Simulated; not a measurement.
**Bilayer T-MnO2: surface electronic structure**

How far below the vacuum do the levels of bilayer T-MnO2 lie, and where along the normal do they sit?

Program: an electronic-structure code. Level of theory: DFT, PBEsol+U, plane-wave PAW, default files, scalar-relativistic. Results are calculated unless marked as measured.

## (1) The starting structure

It takes space group P6_3/mmc (No. 194, hexagonal). Conventional cell: a = 2.855 Å, b = 2.855 Å, c = 10.222 Å, α = 90.00°, β = 90.00°, γ = 120.00°. Mn has 6 O at 1.90 Å nearest. Nearest to O lie 3 Mn at 1.90 Å. Farther neighbours and most contacts between anions are not listed.

## (2) The crystal that the slab is cut from

The crystal itself, as given and without relaxation, is the reference for what the surface changes.

input.yaml reads:

```yaml
crystal:
  lattice:
    - [2.8549554371, 0.0, 0.0]
    - [-1.4274777185, 2.4724639352, 0.0]
    - [0.0, 0.0, 10.2217427273]
  atoms:
    - { symbol: Mn, position: [0.0, 0.0, 0.5], spin: 4.0 }
    - { symbol: Mn, position: [0.0, 0.0, 0.0], spin: 4.0 }
    - { symbol: O, position: [0.6666666667, 0.3333333333, 0.40685645] }
    - { symbol: O, position: [0.6666666667, 0.3333333333, 0.09314355] }
    - { symbol: O, position: [0.3333333333, 0.6666666667, 0.59314355] }
    - { symbol: O, position: [0.3333333333, 0.6666666667, 0.90685645] }
magnetization:
  spin_polarized: true
kpoints:
  mp_grid: { grid: [12, 12, 4] }
scf:
  occupations: { method: fermi_dirac, width: 0.05 }
  n_extra_bands: 4
hamiltonian:
  xc: pbesol
  pseudopotentials: { kind: paw }
  hubbard: [{ species: Mn, l: d, u_eff: 3.9 }]
output:
  forces: true
  stress: true
```

Launch:

```sh
dft run input.yaml --threads 4 --pin off --max-ram 12288MiB --backend cpu --events-out ev --progress --plain --runs-dir out
```

Numbers of over 12 decimals in the logs are rounded to 6 here.

The log of the run:

```text
Warning: the band count 31 (scf.n_extra_bands) hosts the net moment |M| = 8.0000 μB (N_el = 54) but caps the reachable moment at 2·n_bands − N_el = 8.0000 μB, below the 38 bands that the automatic rule leaves for it — a moment growing past the seed, or the majority channel's smearing tail, pins there with fewer empty majority states than that count leaves; raise or omit scf.n_extra_bands unless the cap is intended
Mn: projections on atomic orbitals take those of the free atom [Ne] 3s2 3p6 3d5 4s2, of charge +0.00 (hamiltonian.pseudopotentials.projection_atoms); the dataset's partial waves leave at most 9.0e-7 of an orbital's norm unspanned inside its sphere
O: projections on atomic orbitals take those of the free atom [He] 2s2 2p4, of charge +0.00 (hamiltonian.pseudopotentials.projection_atoms); the dataset's partial waves leave at most 1.9e-8 of an orbital's norm unspanned inside its sphere
scf.n_extra_bands = 4 over 27 filled bands (N_el = 54.0): the run solves 31 bands
Engine: dft, x86_64-unknown-linux-gnu
Pseudopotentials: kind: paw
Pseudopotential: Mn, paw, valence charge 15, recommended cutoff 420 eV (normal), Mn.paw
Pseudopotential: O, paw, valence charge 6, recommended cutoff 420 eV (normal), O.paw
Functional definition: PBEsol
  exchange = pbesol_x
  correlation = pbesol_c
Crystal: 6 atoms, lattice volume = 72.153 Å³
Basis set: ecut = 420 eV, 1427 PW (Γ), exchange–correlation on 40×40×144 points (8 copies of the dense FFT grid, shifted against one another)
Bands: 31, of which v1, the nominal top of the filled ones, is band 27 counted from 1 (26 counted from 0)
Symmetry: 24 space group operations
Space group: P63/mmc (ITA 194), of the structure as read, at distance tolerance 4.2e-5 Å
Magnetic group: BNS 194.263 (UNI 1493), of the structure as read, at distance tolerance 4.2e-5 Å
k-points: 57 of 576
Non-local potential: Mn, projectors of the file, l = 0: 3, l = 1: 2, l = 2: 3, l = 3: 1
Non-local potential: O, projectors of the file, l = 0: 2, l = 1: 2, l = 2: 1
PAW form: soft (Blöchl's): semilocal exchange-correlation on the pseudo side does not see the compensation charge
PAW frozen core: Mn, regenerated for the run's functional, and the local potential with it (the file was generated under x = pbe(κ = 0.804, μ = 0.219515), c = pbe(β = 0.066725))
PAW frozen core: O, regenerated for the run's functional, and the local potential with it (the file was generated under x = pbe(κ = 0.804, μ = 0.219515), c = pbe(β = 0.066725))
PAW one-centre angular grid: Mn, 590 points (default); XC on 64 Gauss nodes
PAW one-centre angular grid: O, 110 points (default); XC on 64 Gauss nodes
Initial density: superposition of atomic densities (chi_scale 0.1, normalization cell, long waves kept (reshape's long-wave potential 0.21 eV rms))
Starting moments: Σ|m| = 8 μB on 2 of 6 sites
Initial wavefunctions: pseudopotential atomic-orbital guess
Functional: x = pbesol(κ = 0.804, μ = 0.123457), c = pbesol(β = 0.046)
SCF iter   1: F=—  HF=-9977.710151 eV  |F-HF|=—  |Δ(HF+E_count)|=         —  Δρ=1.09e-1 (↑9.72e-2 ↓1.09e-1)  dr2=3.21e1  dr2_m=5.50e-1  M=6.015 μB ∫|m|=7.358 μB  β_m=0.30  ethr=3.10e-3  ⟨swp⟩=4.4  Hψ=13580  notcnv=0
preconditioner: auto → none  [metal: Δε(μ)=0.078 eV  Ē_g=8.369 eV  σ=0.050 eV  W_gap=0.36  n_scr=14 (ndim 8)  ℏωp=26.9 eV  f_vac=0.193  D(μ)=0.37/eV (n_scr^D=2)  sad-step TF]
SCF iter   2: F=—  HF=-9974.708466 eV  |F-HF|=—  |Δ(HF+E_count)|=    3.00e0  Δρ=4.14e-2 (↑4.14e-2 ↓3.70e-2)  dr2=2.09e0  dr2_m=5.81e-1  M=6.000 μB ∫|m|=7.720 μB  β_m=0.30  ethr=3.10e-3  ⟨swp⟩=3.2  Hψ=8697  notcnv=0
SCF iter   3: F=—  HF=-9974.776856 eV  |F-HF|=—  |Δ(HF+E_count)|=   6.84e-2  Δρ=3.36e-2 (↑3.36e-2 ↓2.28e-2)  dr2=5.94e-1  dr2_m=3.31e-1  M=6.000 μB ∫|m|=7.615 μB  β_m=0.30  ethr=3.10e-3  ⟨swp⟩=2.8  Hψ=6136  notcnv=0
SCF iter   4: F=—  HF=-9975.103315 eV  |F-HF|=—  |Δ(HF+E_count)|=   3.26e-1  Δρ=2.13e-2 (↑2.13e-2 ↓1.30e-2)  dr2=5.77e-2  dr2_m=1.66e-1  M=6.000 μB ∫|m|=7.543 μB  β_m=0.30  ethr=1.10e-3  ⟨swp⟩=3.1  Hψ=6809  notcnv=0
SCF iter   5: F=—  HF=-9975.342582 eV  |F-HF|=—  |Δ(HF+E_count)|=   2.39e-1  Δρ=1.29e-2 (↑1.29e-2 ↓1.13e-2)  dr2=1.99e-2  dr2_m=9.26e-2  M=6.000 μB ∫|m|=7.465 μB  β_m=0.30  ethr=1.07e-4  ⟨swp⟩=2.7  Hψ=7100  notcnv=0
SCF iter   6: F=—  HF=-9975.442787 eV  |F-HF|=—  |Δ(HF+E_count)|=   1.00e-1  Δρ=1.11e-2 (↑1.11e-2 ↓8.35e-3)  dr2=1.57e-2  dr2_m=6.06e-2  M=6.000 μB ∫|m|=7.388 μB  β_m=0.30  ethr=3.68e-5  ⟨swp⟩=2.3  Hψ=5946  notcnv=0
SCF iter   7: F=—  HF=-9975.500423 eV  |F-HF|=—  |Δ(HF+E_count)|=   5.76e-2  Δρ=8.71e-3 (↑5.88e-3 ↓8.71e-3)  dr2=1.18e-2  dr2_m=3.36e-2  M=6.000 μB ∫|m|=7.335 μB  β_m=0.30  ethr=2.91e-5  ⟨swp⟩=2.2  Hψ=6541  notcnv=0
SCF iter   8: F=—  HF=-9975.532460 eV  |F-HF|=—  |Δ(HF+E_count)|=   3.20e-2  Δρ=7.52e-3 (↑7.52e-3 ↓5.75e-3)  dr2=3.30e-3  dr2_m=2.89e-2  M=6.000 μB ∫|m|=7.270 μB  β_m=0.30  ethr=2.18e-5  ⟨swp⟩=2.5  Hψ=5805  notcnv=0
SCF iter   9: F=—  HF=-9975.553876 eV  |F-HF|=—  |Δ(HF+E_count)|=   2.14e-2  Δρ=6.28e-3 (↑6.28e-3 ↓4.98e-3)  dr2=1.51e-3  dr2_m=2.09e-2  M=6.000 μB ∫|m|=7.221 μB  β_m=0.30  ethr=6.11e-6  ⟨swp⟩=2.1  Hψ=5859  notcnv=0
SCF iter  10: F=—  HF=-9975.567212 eV  |F-HF|=—  |Δ(HF+E_count)|=   1.33e-2  Δρ=4.97e-3 (↑4.97e-3 ↓4.61e-3)  dr2=1.05e-4  dr2_m=1.52e-2  M=6.000 μB ∫|m|=7.178 μB  β_m=0.30  ethr=2.80e-6  ⟨swp⟩=2.0  Hψ=6318  notcnv=0
SCF iter  11: F=—  HF=-9975.575912 eV  |F-HF|=—  |Δ(HF+E_count)|=   8.70e-3  Δρ=4.28e-3 (↑3.93e-3 ↓4.28e-3)  dr2=9.88e-5  dr2_m=1.11e-2  M=6.000 μB ∫|m|=7.141 μB  β_m=0.30  ethr=1.95e-7  ⟨swp⟩=2.8  Hψ=7637  notcnv=0
Mixer restart at iter 11: flushing history
spin-set hold released at iteration 11 (site moments contracting): the magnetisation degrees of freedom join the quasi-Newton model from the next iteration; the mixer history was flushed
SCF iter  12: F=—  HF=-9975.581725 eV  |F-HF|=—  |Δ(HF+E_count)|=   5.81e-3  Δρ=4.11e-3 (↑4.11e-3 ↓3.31e-3)  dr2=4.52e-4  dr2_m=9.09e-3  M=6.000 μB ∫|m|=7.107 μB  β_m=0.58  ethr=1.83e-7  ⟨swp⟩=2.5  Hψ=7127  notcnv=0
SCF iter  13: F=—  HF=-9975.600969 eV  |F-HF|=—  |Δ(HF+E_count)|=   1.92e-2  Δρ=5.90e-3 (↑3.26e-3 ↓5.90e-3)  dr2=5.71e-2  dr2_m=1.31e-3  M=6.000 μB ∫|m|=7.011 μB  β_m=0.20  ethr=1.83e-7  ⟨swp⟩=4.0  Hψ=10547  notcnv=0  recentre
SCF iter  14: F=—  HF=-9975.591214 eV  |F-HF|=—  |Δ(HF+E_count)|=   9.76e-3  Δρ=2.33e-3 (↑2.14e-3 ↓2.33e-3)  dr2=3.64e-5  dr2_m=3.30e-3  M=6.000 μB ∫|m|=7.021 μB  β_m=0.52  ethr=1.83e-7  ⟨swp⟩=3.7  Hψ=10094  notcnv=0
SCF iter  15: F=—  HF=-9975.595583 eV  |F-HF|=—  |Δ(HF+E_count)|=   4.37e-3  Δρ=2.94e-4 (↑1.17e-4 ↓2.94e-4)  dr2=3.26e-5  dr2_m=2.62e-5  M=6.000 μB ∫|m|=6.901 μB  β_m=0.57  ethr=6.75e-8  ⟨swp⟩=3.9  Hψ=10241  notcnv=0
SCF iter  16: F=—  HF=-9975.595598 eV  |F-HF|=—  |Δ(HF+E_count)|=   1.51e-5  Δρ=4.83e-5 (↑4.83e-5 ↓3.34e-5)  dr2=7.26e-7  dr2_m=9.03e-7  M=6.000 μB ∫|m|=6.893 μB  β_m=0.74  ethr=6.04e-8  ⟨swp⟩=1.9  Hψ=5432  notcnv=0
SCF iter  17: F=—  HF=-9975.595599 eV  |F-HF|=—  |Δ(HF+E_count)|=   1.06e-6  Δρ=2.18e-5 (↑9.42e-6 ↓2.18e-5)  dr2=2.41e-7  dr2_m=1.00e-7  M=6.000 μB ∫|m|=6.893 μB  β_m=0.69  ethr=1.34e-9  ⟨swp⟩=2.9  Hψ=7078  notcnv=0
SCF iter  18: F=-9975.595599 eV  HF=-9975.595599 eV  |F-HF|=1.83e-8  |Δ(HF+E_count)|=   1.03e-8  Δρ=5.52e-6 (↑5.52e-6 ↓2.58e-6)  dr2=3.01e-8  dr2_m=5.11e-9  M=6.000 μB ∫|m|=6.893 μB  ethr=1.85e-10  ⟨swp⟩=4.5  Hψ=13344  notcnv=0
SCF 1 converged in 18 iterations: F = -9975.595599 eV  dr2 = 3.01e-8
  greatest PAW one-centre occupation: 1.000 electrons in one spin orbital (limit 2), on the Mn atom at site 1 (counted from 0), in its partial waves of l = 1
SCF converged after 18 iterations
Magnetization: 6.0000 μB (30.0000 up, 24.0000 down)
Absolute magnetization: 6.8959 μB (∫|ρ↑−ρ↓|, with the PAW one-centre terms)
Spin contamination: 0.2310 ħ² per cell (⟨S²⟩ above its minimum at these occupations)
Per-site moments (μB) at R_I (Å): [(2.756106, 0.785203), (2.756106, 0.785203), (-0.094810, 0.785203), (-0.094810, 0.785203), (-0.094810, 0.785203), (-0.094810, 0.785203)]
Free energy (F): -9975.595599 eV
Harris-Foulkes:  -9975.595599 eV  (|F-HF|=1.83e-8)
Internal energy: -9975.595599 eV  (E = F + TS)
E sigma→0 (E₀):  -9975.595599 eV
Fermi energy:    6.696182 eV
--- Per-component energies (eV) ---
  E_band       = -821.225828
  E_kinetic    = 1295.559531
  E_local      = -8281.729495  (includes V_loc(G=0)·N_el)
  E_nonlocal   = 671.201715
  E_hartree    = 3441.038708
  E_xc         = -515.782140
  E_vxc        = -662.229340  (∫ρ·V_xc dr)
  E_hubbard    = 4.790557  (on-site DFT+U / exact-exchange correction)
  E_vhub       = -10.037324  (the Hubbard potential's part of the band-sum identity)
  E_paw        = -3138.436817  (= ΣΔE_a)
  E_vpaw       = -716.084653  (= ΣTr[D̂ρ^β])
  E_aug_tail   = 0.009550  (compensation charges beyond the density's cutoff)
  E_ewald      = -3452.727662
  E_core_change = 0.480452  (= ΣΔE_core)
  E_smearing   = -0.000000  (= −TS)
  E_closure    = 0.000000  (closes the sum)
  Σ components = -9975.595599   (vs F -9975.595599, Δ=0.00e0)
--- Forces (eV/Å), atoms counted from 1 ---
  atom   1  Mn     0.00000000     0.00000000     0.00000000
  atom   2  Mn     0.00000000    -0.00000000    -0.00000000
  atom   3  O     -0.00000000     0.00000000    -0.06551085
  atom   4  O     -0.00000000     0.00000000     0.06551085
  atom   5  O      0.00000000    -0.00000000     0.06551085
  atom   6  O      0.00000000    -0.00000000    -0.06551085
  max |Σ_I F_I| component: 1.85e-17 eV/Å
--- Stress (GPa, compression-positive) ---
        3.394025       0.000000       0.000000
        0.000000       3.394025       0.000000
        0.000000       0.000000       1.202868
  P = ⅓ Tr σ = 2.6636 GPa (26.636 kbar)
Occupation matrices written to <dir>
```

It took 6.5 s on 4 threads of Intel Xeon Platinum 8488C (Sapphire Rapids), shared host; peak memory 0.66 GiB.

Numbers from this step:

```
free energy            : -9975.5956 eV
Fermi energy           : 6.696 eV
gap by band count      : 1.996 eV
magnetization          : 6.000 μB
absolute magnetization : 6.896 μB
site moments           : 2.756, 2.756, -0.09481, -0.09481, -0.09481, -0.09481 μB
symmetry operations    : 24
pressure               : 2.664 GPa
```

This run is spin-polarised, with a net moment of 6.00 μB a cell.

(Part 1 of 4 ends here.)

[Logs are printed without paths, hosts, clocks, repeated set-up lines and the standing remarks that a program may print on its own settings, such as how far it seeks lower states.]

[Hosts, paths, dates, database ids (printed as entryN), source tags and the programs' standing remarks are cut or masked in the printed files.]

[Maps of the electrostatic potential energy from the program leave out the sawtooth potential of an applied field or a dipole correction, so their vacuum need not be flat; work functions include it.]
